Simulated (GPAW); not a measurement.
Computed O K edges (GPAW, LDA (with +U on some cations), excited-electron core hole (neutral cell), supercells with 5.5 to 7.4 Å between holes, Gaussian full width 0.9 eV up to 4 eV, rising linearly to 3.5 eV at 25 eV, without spin-orbit coupling) of these absorbers are given in random order:
A. SrCrO3 (Pm-3m): 2 Cr at 1.95 Å (linear, site symmetry 4/mmm)
B. MnPbO3 (Pm-3m): 2 Mn at 1.96 Å (linear, site symmetry 4/mmm)
C. KBiO3 (Pm-3m): 2 Bi at 2.14 Å (linear, site symmetry 4/mmm)

Energy from 522.3 eV of photon energy (total-energy differences, less 8.8 eV, the free-atom term for the hole's spin; none where the hole was spin-polarised); mean of 1 over the first 20 eV. In the free atom LDA prices this hole about 4 eV below PBE, which is itself good to a few eV.

| E (eV) | spectrum 1 | spectrum 2 | spectrum 3 |
| --- | --- | --- | --- |
| -2.0 | 0.00 | 0.00 | 0.00 |
| -1.5 | 0.00 | 0.00 | 0.00 |
| -1.0 | 0.00 | 0.00 | 0.00 |
| -0.5 | 0.01 | 0.00 | 0.00 |
| 0.0 | 0.13 | 0.01 | 0.00 |
| 0.5 | 0.47 | 0.00 | 0.00 |
| 1.0 | 1.05 | 0.00 | 0.06 |
| 1.5 | 1.24 | 0.00 | 0.46 |
| 2.0 | 0.83 | 0.00 | 1.16 |
| 2.5 | 0.48 | 0.03 | 1.17 |
| 3.0 | 0.26 | 0.31 | 0.45 |
| 3.5 | 0.17 | 0.92 | 0.38 |
| 4.0 | 0.07 | 1.00 | 1.10 |
| 4.5 | 0.04 | 1.02 | 1.81 |
| 5.0 | 0.15 | 0.94 | 2.09 |
| 5.5 | 0.59 | 0.76 | 2.00 |
| 6.0 | 1.49 | 1.32 | 1.41 |
| 6.5 | 2.45 | 1.89 | 0.70 |
| 7.0 | 2.66 | 2.02 | 0.26 |
| 7.5 | 2.36 | 1.95 | 0.08 |
| 8.0 | 2.35 | 1.80 | 0.02 |
| 8.5 | 2.52 | 1.44 | 0.00 |
| 9.0 | 2.37 | 0.98 | 0.00 |
| 9.5 | 1.83 | 0.64 | 0.02 |
| 10.0 | 1.37 | 0.52 | 0.09 |
| 10.5 | 1.18 | 0.56 | 0.27 |
| 11.0 | 1.09 | 0.67 | 0.62 |
| 11.5 | 0.97 | 0.83 | 1.16 |
| 12.0 | 0.86 | 1.08 | 1.67 |
| 12.5 | 0.78 | 1.38 | 1.87 |
| 13.0 | 0.69 | 1.64 | 1.78 |
| 13.5 | 0.55 | 1.83 | 1.69 |
| 14.0 | 0.40 | 1.95 | 1.72 |
| 14.5 | 0.30 | 2.01 | 1.70 |
| 15.0 | 0.28 | 1.97 | 1.49 |
| 15.5 | 0.33 | 1.77 | 1.21 |
| 16.0 | 0.45 | 1.46 | 0.99 |
| 16.5 | 0.59 | 1.11 | 0.91 |
| 17.0 | 0.73 | 0.80 | 0.91 |
| 17.5 | 0.85 | 0.60 | 0.93 |
| 18.0 | 0.95 | 0.51 | 0.96 |
| 18.5 | 1.02 | 0.51 | 1.02 |
| 19.0 | 1.06 | 0.57 | 1.08 |
| 19.5 | 1.06 | 0.67 | 1.14 |
| 20.0 | 1.00 | 0.78 | 1.15 |
| 20.5 | 0.90 | 0.87 | 1.10 |
| 21.0 | 0.79 | 0.94 | 1.01 |
| 21.5 | 0.69 | 0.98 | 0.90 |
| 22.0 | 0.64 | 0.97 | 0.78 |
| 22.5 | 0.63 | 0.93 | 0.67 |
| 23.0 | 0.66 | 0.85 | 0.56 |
| 23.5 | 0.69 | 0.76 | 0.48 |
| 24.0 | 0.74 | 0.68 | 0.43 |
| 24.5 | 0.80 | 0.61 | 0.40 |
| 25.0 | 0.88 | 0.56 | 0.39 |
| 25.5 | 0.98 | 0.52 | 0.40 |
| 26.0 | 1.09 | 0.49 | 0.42 |
| 26.5 | 1.21 | 0.48 | 0.45 |
| 27.0 | 1.31 | 0.47 | 0.48 |
| 27.5 | 1.40 | 0.49 | 0.50 |
| 28.0 | 1.47 | 0.52 | 0.52 |
| 28.5 | 1.51 | 0.56 | 0.53 |
| 29.0 | 1.53 | 0.60 | 0.53 |
| 29.5 | 1.52 | 0.64 | 0.53 |
| 30.0 | 1.50 | 0.68 | 0.53 |
| 30.5 | 1.45 | 0.72 | 0.53 |
| 31.0 | 1.38 | 0.76 | 0.54 |
| 31.5 | 1.29 | 0.80 | 0.56 |
| 32.0 | 1.21 | 0.84 | 0.60 |

Which spectrum belongs to which crystal?

Spectrum 1 is C (rising edge 522.9 eV, maxima 1.0 eV (1.27), 6.5 eV (2.69) and 8.3 eV (2.53) above its zero). Spectrum 2 is A (rising edge 525.6 eV, maxima 3.8 eV (1.05), 7.0 eV (2.02) and 14.6 eV (2.02) above its zero). Spectrum 3 is B (rising edge 523.9 eV, maxima 0.6 eV (1.30), 3.5 eV (2.11) and 10.9 eV (1.87) above its zero). After the best relative shift (up to 4 eV allowed) the most alike pair, MnPbO3 (Pm-3m) and SrCrO3 (Pm-3m), differs by 41 % r.m.s., the least alike, KBiO3 (Pm-3m) and SrCrO3 (Pm-3m), by 64 %. Between 0 and 20 eV on the axis shown, these two part most near 14.6 eV, where SrCrO3 (Pm-3m) is higher by 1.7. The rising edges span 2.7 eV, lowest for KBiO3 (Pm-3m).

The hole lies in one spin channel, while the script sums the empty states of both and takes the lower zero; where the two channels are split, this blurs and shifts the curve. The spins start antiferromagnetically in a simple order, which needn't be the measured one; gap and edge can depend on it. Lifetime broadening is put in by hand, and intensities beyond about 20 eV depend on it. Meshes are coarse enough for small ripples in SrCrO3 (Pm-3m) and MnPbO3 (Pm-3m). No gap over 0.35 eV is found on the unit cell's mesh (right for a metal, a fault of the functional for a small-gap or correlated insulator) in SrCrO3 (Pm-3m), MnPbO3 (Pm-3m) and KBiO3 (Pm-3m). Some cells keep the holes under 6.5 Å apart, so shapes are probably not fully converged. The structures are entries of the Materials Project (computed), used as given.

Wall times in the study that this comes from, which may hold more runs than are used here (GPAW, cutoff 500 eV), on shared hosts:

| run | level | formula | atoms | k-mesh | spectrum's k-mesh | empty bands | core hole | hardware | wall time |
| --- | --- | --- | --- | --- | --- | --- | --- | --- | --- |
| SCF | LDA | KBiO3 | 5 | 6×6×6 | – | – | – | 4 MPI ranks of Arm Neoverse V2 | 12 s |
| SCF | LDA | KBiO3 | 20 | 4×4×4 | – | – | – | 4 MPI ranks of Arm Neoverse V2 | 2.1 min |
| core-level spectrum | LDA | KBiO3 | 20 | 4×4×4 | 5×5×5 | 189 | XCH | 4 MPI ranks of Arm Neoverse V2 | 12 min |
| SCF | LDA, spin-polarised | MnPbO3 | 10 | 5×5×5 | – | – | – | 4 MPI ranks of Arm Neoverse V2 | 2 min |
| SCF | LDA, spin-polarised | MnPbO3 | 10 | 4×4×4 | – | – | – | 4 MPI ranks of Arm Neoverse V2 | 2.1 min |
| core-level spectrum | LDA, spin-polarised | MnPbO3 | 10 | 4×4×4 | 5×5×5 | 84 | XCH | 4 MPI ranks of Arm Neoverse V2 | 7.9 min |
| SCF | LDA+U, spin-polarised | SrCrO3 | 10 | 5×5×5 | – | – | – | 4 MPI ranks of Arm Neoverse V1 | 2.1 min |
| SCF | LDA+U, spin-polarised | SrCrO3 | 10 | 4×4×4 | – | – | – | 4 MPI ranks of Arm Neoverse V1 | 90 s |
| core-level spectrum | LDA+U, spin-polarised | SrCrO3 | 10 | 4×4×4 | 5×5×5 | 83 | XCH | 4 MPI ranks of Arm Neoverse V1 | 3 min |

[Hosts, paths, dates, database ids (printed as entryN), source tags and the programs' standing remarks are cut or masked in the printed files.]
